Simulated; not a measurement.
**CrBr2 (model structure): what the settings do to the optical spectrum**

Settings are changed, step by step, from a base run on CrBr2 (model structure). The structure is a model built here, which may or may not match a known phase.

Main program and level: unnamed code; DFT, PBE+U, plane-wave PAW, default files, scalar-relativistic, independent-particle optical response without local fields.

### Step 1. Set-up

The cell holds 3 atoms: 2 Br and 1 Cr. Cell: a = 3.765 Å, b = 3.765 Å, c = 29.783 Å, α = 90.0°, β = 90.0°, γ = 120.0°. All I replaced by Br in a single layer of CrI2. Vacuum lies along c. The height across the vacuum is the one that the program set for its solve, not the one typed.

Structure file:

```cif
data_structure
_symmetry_space_group_name_H-M 'P 1'
_symmetry_Int_Tables_number 1
_cell_length_a 3.7648
_cell_length_b 3.7648
_cell_length_c 29.7832
_cell_angle_alpha 90.000
_cell_angle_beta 90.000
_cell_angle_gamma 120.000
_cell_volume 365.59
loop_
_atom_site_label
_atom_site_type_symbol
_atom_site_fract_x
_atom_site_fract_y
_atom_site_fract_z
_atom_site_occupancy
Br1 Br 0.00000 0.00000 0.27309 1
Br2 Br 0.66667 0.33333 0.37354 1
Cr3 Cr 0.33333 0.66667 0.32315 1
```

### Step 2. Relaxation

The structure was built or cut out here, so it is relaxed before any spectrum is computed.

This step: DFT, PBE+U, plane-wave PAW, default files, scalar-relativistic, relaxation.

input.yaml

```yaml
crystal:
  lattice:
    - [3.76483506, 0.0, 0.0]
    - [-1.88241753, 3.26044281, 0.0]
    - [0.0, 0.0, 19.25887992]
  atoms:
    - { symbol: Br, position: [0.0, 0.0, 0.42233181] }
    - { symbol: Br, position: [0.66666667, 0.33333333, 0.57766819] }
    - { symbol: Cr, position: [0.33333333, 0.66666667, 0.49974638], spin: 3.0 }
  periodic: [true, true, false]
magnetization:
  spin_polarized: true
kpoints:
  mp_grid: { grid: [8, 8, 1] }
scf:
  occupations: { method: fermi_dirac, width: 0.05 }
hamiltonian:
  xc: pbe
  pseudopotentials: { kind: paw }
  hubbard: [{ species: Cr, l: d, u_eff: 3.7 }]
output:
  forces: true
  stress: true
relax:
  f_tol: 0.02
  max_steps: 50
  cell: {}
```

The run is started by

```bash
$ dft run input.yaml --threads 4 --pin off --max-ram 8192MiB --backend cpu --events-out ev --progress --plain --runs-dir out
```

Numbers of over 12 decimals in the logs are rounded to 6 here.

The program printed:

```text
[...]
cell:  # Å, volume = 399.2089 Å³
    - [4.068013, -5.378712221511236e-18, 0]
    - [-2.034007, 3.294931, 0]
    - [0, 0, 29.783209]
  atoms:
    - { symbol: Br, position: [0.017627, 0.035254, 0.272914] }
    - { symbol: Br, position: [0.649039, 0.298077, 0.373613] }
    - { symbol: Cr, position: [0.333334, 0.666669, 0.323262] }
[key lines of the parts left out:]
SCF converged after 8 iterations
Magnetization: 4.0000 μB (16.0000 up, 12.0000 down)
Free energy (F): -8944.837232 eV
Fermi energy:    -5.421922 eV
P = ½ c Tr σ = 0.0046 N/m
```

Wall time 2.2 min (4 threads of Intel Xeon Platinum 8488C (Sapphire Rapids), shared host); peak memory 1.5 GiB.

With the open boundary the program solves in a cell lengthened to 29.8 Å along the normal; volumes below are of that cell.

The steps of the relaxation:

| step | energy less that of the first step (eV) | largest force component (eV/Å) | volume (Å³) |
| --- | --- | --- | --- |
| 1 | 0.0000 | 0.4117 | 365.59 |
| 2 | -0.0417 | 0.1736 | 375.67 |
| 3 | -0.0557 | 0.0496 | 382.98 |
| 4 | -0.0595 | 0.0053 | 390.47 |
| 5 | -0.0596 | 0.0020 | 391.76 |
| 6* | -0.0605 | 0.0020 | 391.76 |
| 7 | -0.2907 | 0.5467 | 391.76 |
| 8 | -0.3929 | 0.0415 | 393.41 |
| 9 | -0.3984 | 0.0518 | 394.72 |
| 10 | -0.4054 | 0.0093 | 398.84 |
| 11* | -0.4058 | 0.0093 | 398.84 |
| 12 | -0.4058 | 0.0003 | 399.21 |
| 13* | -0.4058 | 0.0003 | 399.21 |
| 13* | -0.4058 | 0.0003 | 399.21 |

Relaxation steps marked * repeat the geometry before them on a plane-wave basis chosen anew for their cell, so energy and pressure can jump there.

| cell as run | before | after | change |
| --- | --- | --- | --- |
| a (Å) | 3.765 | 4.068 | +8.1 % |
| b (Å) | 3.765 | 3.872 | +2.9 % |
| γ (°) | 120.00 | 121.69 | +1.4 % |

The atoms that moved most (Å, along periodic axes as changes of fractional coordinates times the final cell, across vacuum about the mean position):

| atom | dx | dy | dz | length |
| --- | --- | --- | --- | --- |
| Br1 | 0.000 | 0.116 | -0.005 | 0.116 |
| Br2 | 0.000 | -0.116 | 0.002 | 0.116 |

The relaxed structure:

```xyz
3
Lattice="4.0680 0.0000 0.0000 -2.0340 3.2949 0.0000 0.0000 0.0000 29.7832" Properties=species:S:1:pos:R:3
Br    0.0000    0.1162    8.1282
Br    2.0340    0.9821   11.1274
Cr    0.0000    2.1966    9.6278
```

The relaxation ends with a largest force component of 3.1e-4 eV/Å.

### Step 3. Spectrum

The spectrum is a sum over vertical transitions between filled and empty bands at the fixed density, so many empty bands are needed.

This step: DFT, PBE+U, plane-wave PAW, default files, scalar-relativistic, independent-particle optical response without local fields.

input.yaml, the sections that differ from step 2:

```yaml
crystal:
  lattice:
    - [4.0680132121, 0.0, 0.0]
    - [-2.0340066061, 3.2949311902, 0.0]
    - [0.0, 0.0, 18.0]
  atoms:
    - { symbol: Br, position: [0.0176269304, 0.0352538608, 0.4166902795] }
    - { symbol: Br, position: [0.6490386321, 0.2980772642, 0.5833097205] }
    - { symbol: Cr, position: [0.3333344375, 0.666668875, 0.4999984255], spin: 3.0 }
scf:
  occupations: { method: gaussian, width: 0.02 }
output:
  optics:
    e_range: [0, 12]
    de: 0.05
    sigma: 0.1
    nscf_kmesh: { grid: [14, 14, 1] }
    bands: { spectra_wanted_up_to: 12 }
# magnetization, kpoints, hamiltonian: as in step 2
# relax: removed
```

The program printed:

```text
[...]
Crystal: 3 atoms, lattice volume = 241.269 Å³
Basis set: ecut = 420 eV, 4737 PW (Γ)
Bands: 20, of which v1, the nominal top of the filled ones, is band 14 counted from 1 (13 counted from 0)
[...]
k-points: 21 of 64
[...]
SCF 1 converged in 17 iterations: F = -8944.837300 eV  dr2 = 1.95e-12
[...]
k-points: 34 of 64
[...]
SCF converged after 17 iterations
Magnetization: 4.0000 μB (16.0000 up, 12.0000 down)
[...]
Free energy (F): -8944.837300 eV
[...]
Fermi energy:    -1.770960 eV
[...]
(head of the table of spectra)
# eps_inf(xx yy zz) = 2.247074 2.368625 2.086790
# eps_inf_bands = all
# eps_inf_summed_bands(xx yy zz) = 2.215692 2.340055 2.056555
# eps_inf_completed(xx yy zz) = 2.247074 2.368625 2.086790
# k_sum = mesh_cells
# eps2_relative_error = 0.0004
# eps_inf_relative_error = 0.0045
# f_sum_n_eff(xx yy zz) = 17.742575 18.158868 17.920701 of n_electrons = 28.000000
# f_sum_n_eff_momentum_only(xx yy zz) = 14.798928 15.043389 14.933920
# n_bands = 49
# n_bands_set_by = photon_energy
# valid_up_to_ev = 16.768562
# evaluated_top_ev = 91.750000
# all_electron_strengths = true
# band_completion = completed
# lanczos_steps = 8
# wanted_up_to_ev = 12.000000
# change_inside_cells = 0.0006 (estimated)
```

The job ended after 54 s (4 threads; peak memory 2.3 GiB).

Read-outs, printed or worked out from the files:

```
magnetization                                         : 4 μB
absolute magnetization                                : 4.247 μB
site moments                                          : -0.04681, -0.04681, 3.616 μB
static polarisability along x                         : 1.786 Å
onset (0.5 % absorbance, or the direct gap if higher) : 2.502 eV
strongest absorbance peak                             : 8.201 eV
peak absorbance                                       : 12.44 %
least direct gap on the mesh                          : 1.361 eV
bands summed                                          : 49
spectra valid up to                                   : 16.77 eV
program's estimate of the k-sum error in Im epsilon   : 0.04 %
electrons in the f-sum                                : 17.74
```

The absorbance of the free sheet by photon energy; read off at these points:

| photon energy (eV) | E ∥ x (%) | E ∥ y (%) |
| --- | --- | --- |
| 1.000 | 0 | 0 |
| 1.250 | 0.00682 | 0.00105 |
| 1.500 | 0.196 | 0.0876 |
| 1.750 | 0.213 | 0.745 |
| 2.000 | 0.0194 | 0.334 |
| 2.250 | 0 | 2.7e-5 |
| 2.500 | 0.476 | 0.0975 |
| 2.750 | 3.47 | 0.720 |
| 2.850 | 4.01 | 0.603 |
| 3.000 | 2.26 | 1.51 |
| 3.250 | 1.10 | 5.65 |
| 3.500 | 0.682 | 3.05 |
| 3.750 | 0.495 | 2.43 |
| 4.000 | 0.436 | 2.19 |
| 4.250 | 0.728 | 2.04 |
| 4.500 | 1.39 | 3.24 |
| 4.750 | 1.58 | 1.08 |
| 5.000 | 5.03 | 1.50 |
| 5.250 | 4.60 | 3.90 |
| 5.500 | 6.84 | 7.17 |
| 5.700 | 8.85 | 8.93 |
| 5.750 | 8.62 | 9.30 |
| 6.000 | 7.30 | 9.55 |
| 6.250 | 8.01 | 8.25 |
| 6.450 | 10.8 | 8.62 |
| 6.500 | 10.8 | 8.69 |
| 6.750 | 10.5 | 9.38 |
| 7.000 | 7.70 | 9.40 |
| 7.250 | 8.22 | 11.1 |
| 7.500 | 8.80 | 9.36 |
| 7.750 | 9.10 | 8.54 |
| 8.000 | 9.42 | 10.6 |
| 8.200 | 12.4 | 13.0 |
| 8.250 | 12.1 | 13.4 |
| 8.500 | 11.9 | 12.4 |
| 8.750 | 10.6 | 10.7 |
| 9.000 | 10.1 | 9.66 |
| 9.250 | 10.6 | 10.7 |
| 9.500 | 10.3 | 11.9 |
| 9.750 | 11.0 | 11.1 |
| 10.000 | 9.64 | 10.2 |
| 10.250 | 11.3 | 11.6 |
| 10.500 | 11.7 | 9.87 |
| 10.750 | 11.3 | 9.88 |
| 11.000 | 11.9 | 11.5 |
| 11.200 | 12.1 | 11.3 |
| 11.250 | 12.1 | 11.3 |
| 11.500 | 11.1 | 12.3 |
| 11.600 | 10.5 | 12.6 |
| 11.750 | 9.67 | 11.3 |
| 12.000 | 10.3 | 10.1 |

The most distinct maxima of the absorbance of the free sheet (E ∥ x) lie at 2.85, 5.70, 6.45, 8.20 and 11.20 eV, the highest at 8.2 eV. 

### Step 4. Spin-orbit coupling

Spin-orbit coupling splits p, d and f bands, most on heavy atoms, and doubles the states to solve for.

This step: DFT, PBE+U, plane-wave PAW, default files, with spin-orbit coupling, independent-particle optical response without local fields.

input.yaml, the sections that differ from step 3:

```yaml
crystal:
  lattice:
    - [4.0680132121, 0.0, 0.0]
    - [-2.0340066061, 3.2949311902, 0.0]
    - [0.0, 0.0, 18.0]
  atoms:
    - { symbol: Br, position: [0.0176269304, 0.0352538608, 0.4166902795] }
    - { symbol: Br, position: [0.6490386321, 0.2980772642, 0.5833097205] }
    - { symbol: Cr, position: [0.3333344375, 0.666668875, 0.4999984255], spin: 3.0, spin_axis: [0.0, 0.0, 1.0] }
magnetization:
  noncollinear: true
  spin_orbit: true
hamiltonian:
  xc: pbe
  pseudopotentials: { kind: paw_fr }
  hubbard: [{ species: Cr, l: d, u_eff: 3.7 }]
# kpoints, scf, output: as in step 3
```

The program printed:

```text
[...]
Warning: scf.convergence.dr2_threshold = 1e-7 eV is looser than 1e-11 eV, the default for `output.optics` on PAW and all-electron files: empty levels that such a close leaves unsettled move lines of the spectra; set scf.convergence.dr2_threshold to the tightest value that every SCF of the run reaches
[...]
Crystal: 3 atoms, lattice volume = 241.269 Å³
Basis set: ecut = 420 eV, 4737 PW (Γ)
Bands: 36, of which v1, the nominal top of the filled ones, is band 28 counted from 1 (27 counted from 0)
[...]
k-points: 21 of 64 (time reversal used)
[...]
SCF 1 converged in 21 iterations: F = -8945.671394 eV  dr2 = 5.07e-8
[...]
SCF converged after 21 iterations
[...]
Magnetization: |M| = 4.0000 μB,  M = (-0.0000, +2.5626, +3.0713) μB
[...]
Free energy (F): -8945.671394 eV
[...]
Fermi energy:    -1.765447 eV
[...]
(head of the table of spectra)
# eps_inf(xx yy zz) = 2.255616 2.375694 2.089533
# eps_inf_bands = all
# eps_inf_summed_bands(xx yy zz) = 2.220661 2.343551 2.055841
# eps_inf_completed(xx yy zz) = 2.255616 2.375694 2.089533
# k_sum = mesh_cells
# eps2_relative_error = 0.0091
# eps_inf_relative_error = 0.0044
# f_sum_n_eff(xx yy zz) = 17.484126 17.893375 17.663127 of n_electrons = 28.000000
# f_sum_n_eff_momentum_only(xx yy zz) = 14.530546 14.764571 14.668801
# n_bands = 93
# n_bands_set_by = photon_energy
# valid_up_to_ev = 16.354632
# evaluated_top_ev = 91.700000
# all_electron_strengths = true
# band_completion = completed
# lanczos_steps = 9
# wanted_up_to_ev = 12.000000
# change_inside_cells = 0.0008 (estimated)
```

The job ended after 4.2 min (4 threads; peak memory 3.4 GiB; 14 min of CPU time).

This step gave:

```
magnetization                                         : 4.000 μB
absolute magnetization                                : 4.249 μB
static polarisability along x                         : 1.799 Å
onset (0.5 % absorbance, or the direct gap if higher) : 2.420 eV
strongest absorbance peak                             : 11.19 eV
peak absorbance                                       : 12.09 %
least direct gap on the mesh                          : 1.354 eV
bands summed                                          : 93
spectra valid up to                                   : 16.35 eV
program's estimate of the k-sum error in Im epsilon   : 0.91 %
electrons in the f-sum                                : 17.48
```

The absorbance of the free sheet, E ∥ x has structure finer than the step of the table below, so its rows give means over 0.5 eV, whole bins alone (the curve runs from 0 to 12 eV). Peaks (eV: height): base run 2.85: 4.01, 5.70: 8.85, 6.45: 10.8, 8.20: 12.4, 11.20: 12.1; spin-orbit coupling 2.80: 3.66, 5.65: 8.96, 6.55: 10.3, 8.50: 11.9, 11.20: 12.1.

The runs together, line E ∥ x. Table of absorbance of the free sheet, E ∥ x by photon energy; means over each step:

| photon energy (eV) | base run (%) | spin-orbit coupling (%) |
| --- | --- | --- |
| 1.0 | 4.8e-4 | 6.3e-4 |
| 1.5 | 0.160 | 0.186 |
| 2.0 | 0.0536 | 0.0859 |
| 2.5 | 1.08 | 1.24 |
| 3.0 | 2.57 | 2.34 |
| 3.5 | 0.741 | 0.775 |
| 4.0 | 0.474 | 0.475 |
| 4.5 | 1.26 | 1.35 |
| 5.0 | 3.97 | 4.03 |
| 5.5 | 6.76 | 6.78 |
| 6.0 | 7.74 | 7.82 |
| 6.5 | 10.2 | 9.84 |
| 7.0 | 8.35 | 8.47 |
| 7.5 | 8.84 | 8.90 |
| 8.0 | 10.2 | 10.1 |
| 8.5 | 11.5 | 11.4 |
| 9.0 | 10.3 | 10.5 |
| 9.5 | 10.4 | 10.5 |
| 10.0 | 10.3 | 10.4 |
| 10.5 | 11.6 | 11.5 |
| 11.0 | 11.7 | 11.7 |
| 11.5 | 10.9 | 10.7 |

The static polarisability goes from 1.79 to 1.80 Å, the least direct gap goes from 1.36 to 1.35 eV and the onset goes from 2.50 to 2.42 eV, at 4.6 times the base run's time.

### Step 5. Scissors of 0.5 eV

The gap is opened by hand; the transitions move up and the static response falls.

This step: DFT, PBE+U, plane-wave PAW, default files, scalar-relativistic, independent-particle optical response without local fields.

input.yaml

```yaml
crystal:
  lattice:
    - [4.0680132121, 0.0, 0.0]
    - [-2.0340066061, 3.2949311902, 0.0]
    - [0.0, 0.0, 18.0]
  atoms:
    - { symbol: Br, position: [0.0176269304, 0.0352538608, 0.4166902795] }
    - { symbol: Br, position: [0.6490386321, 0.2980772642, 0.5833097205] }
    - { symbol: Cr, position: [0.3333344375, 0.666668875, 0.4999984255], spin: 3.0 }
magnetization:
  spin_polarized: true
kpoints:
  mp_grid: { grid: [8, 8, 1] }
scf:
  occupations: { method: gaussian, width: 0.02 }
hamiltonian:
  xc: pbe
  pseudopotentials: { kind: paw }
  hubbard: [{ species: Cr, l: d, u_eff: 3.7 }]
output:
  optics:
    e_range: [0, 12]
    de: 0.05
    sigma: 0.1
    scissors: 0.5
    nscf_kmesh: { grid: [14, 14, 1] }
    bands: { spectra_wanted_up_to: 12 }
```

The program printed:

```text
[...]
Crystal: 3 atoms, lattice volume = 241.269 Å³
Basis set: ecut = 420 eV, 4737 PW (Γ)
Bands: 20, of which v1, the nominal top of the filled ones, is band 14 counted from 1 (13 counted from 0)
[...]
k-points: 21 of 64
[...]
SCF 1 converged in 17 iterations: F = -8944.837300 eV  dr2 = 1.95e-12
[...]
k-points: 34 of 64
[...]
SCF converged after 17 iterations
Magnetization: 4.0000 μB (16.0000 up, 12.0000 down)
[...]
Free energy (F): -8944.837300 eV
[...]
Fermi energy:    -1.770960 eV
[...]
(head of the table of spectra)
# eps_inf(xx yy zz) = 2.151983 2.258668 2.015719
# eps_inf_bands = all
# eps_inf_summed_bands(xx yy zz) = 2.118420 2.227956 1.983291
# eps_inf_completed(xx yy zz) = 2.151983 2.258668 2.015719
# k_sum = mesh_cells
# eps2_relative_error = 0.0004
# eps_inf_relative_error = 0.0048
# f_sum_n_eff(xx yy zz) = 17.537888 17.955325 17.712684 of n_electrons = 28.000000
# f_sum_n_eff_momentum_only(xx yy zz) = 14.592680 14.836384 14.723470
# n_bands = 47
# n_bands_set_by = photon_energy
# valid_up_to_ev = 16.878839
# evaluated_top_ev = 92.050000
# all_electron_strengths = true
# band_completion = completed
# lanczos_steps = 8
# wanted_up_to_ev = 12.000000
# change_inside_cells = 0.0006 (estimated)
```

It took 53 s on 4 threads; peak memory 2.3 GiB; 3.4 min of CPU time.

Numbers from this step:

| Item | Value |
| --- | --- |
| magnetization | 4 μB |
| absolute magnetization | 4.247 μB |
| static polarisability along x | 1.650 Å |
| onset (0.5 % absorbance, or the direct gap if higher) | 2.991 eV |
| strongest absorbance peak | 8.701 eV |
| peak absorbance | 13.09 % |
| least direct gap on the mesh | 1.861 eV |
| bands summed | 47 |
| spectra valid up to | 16.88 eV |
| program's estimate of the k-sum error in Im epsilon | 0.04 % |
| electrons in the f-sum | 17.54 |

The runs together, line E ∥ x. The absorbance of the free sheet, E ∥ x by photon energy; read off at these points:

| photon energy (eV) | base run (%) | scissors of 0.5 eV (%) |
| --- | --- | --- |
| 1.000 | 0 | 0 |
| 1.250 | 0.00682 | 0 |
| 1.500 | 0.196 | 0 |
| 1.750 | 0.213 | 0.00954 |
| 2.000 | 0.0194 | 0.262 |
| 2.250 | 0 | 0.274 |
| 2.500 | 0.476 | 0.0243 |
| 2.750 | 3.47 | 0 |
| 2.850 | 4.01 | 0.00333 |
| 3.000 | 2.26 | 0.570 |
| 3.250 | 1.10 | 4.08 |
| 3.500 | 0.682 | 2.62 |
| 3.750 | 0.495 | 1.27 |
| 4.000 | 0.436 | 0.779 |
| 4.250 | 0.728 | 0.560 |
| 4.500 | 1.39 | 0.490 |
| 4.750 | 1.58 | 0.813 |
| 5.000 | 5.03 | 1.54 |
| 5.250 | 4.60 | 1.75 |
| 5.500 | 6.84 | 5.50 |
| 5.700 | 8.85 | 5.24 |
| 5.750 | 8.62 | 5.02 |
| 6.000 | 7.30 | 7.41 |
| 6.250 | 8.01 | 9.30 |
| 6.450 | 10.8 | 7.85 |
| 6.500 | 10.8 | 7.86 |
| 6.750 | 10.5 | 8.59 |
| 6.950 | 8.00 | 11.5 |
| 7.000 | 7.70 | 11.5 |
| 7.250 | 8.22 | 11.2 |
| 7.500 | 8.80 | 8.20 |
| 7.750 | 9.10 | 8.74 |
| 8.000 | 9.42 | 9.33 |
| 8.200 | 12.4 | 9.80 |
| 8.250 | 12.1 | 9.62 |
| 8.500 | 11.9 | 9.94 |
| 8.700 | 11.0 | 13.1 |
| 8.750 | 10.6 | 12.8 |
| 9.000 | 10.1 | 12.5 |
| 9.250 | 10.6 | 11.1 |
| 9.500 | 10.3 | 10.6 |
| 9.750 | 11.0 | 11.1 |
| 10.000 | 9.64 | 10.8 |
| 10.250 | 11.3 | 11.5 |
| 10.500 | 11.7 | 10.1 |
| 10.750 | 11.3 | 11.8 |
| 11.000 | 11.9 | 12.2 |
| 11.200 | 12.1 | 12.0 |
| 11.250 | 12.1 | 11.7 |
| 11.500 | 11.1 | 12.4 |
| 11.750 | 9.67 | 12.6 |
| 12.000 | 10.3 | 11.5 |

The static polarisability goes from 1.79 to 1.65 Å, the least direct gap goes from 1.36 to 1.86 eV, the onset goes from 2.50 to 2.99 eV and the strongest peak goes from 8.20 to 8.70 eV, at about the same cost.

(Part 1 of 2 ends here.)

[Logs are printed without paths, hosts, clocks, repeated set-up lines and the standing remarks that a program may print on its own settings, such as how far it seeks lower states.]

[Hosts, paths, dates, database ids (printed as entryN), source tags and the programs' standing remarks are cut or masked in the printed files.]
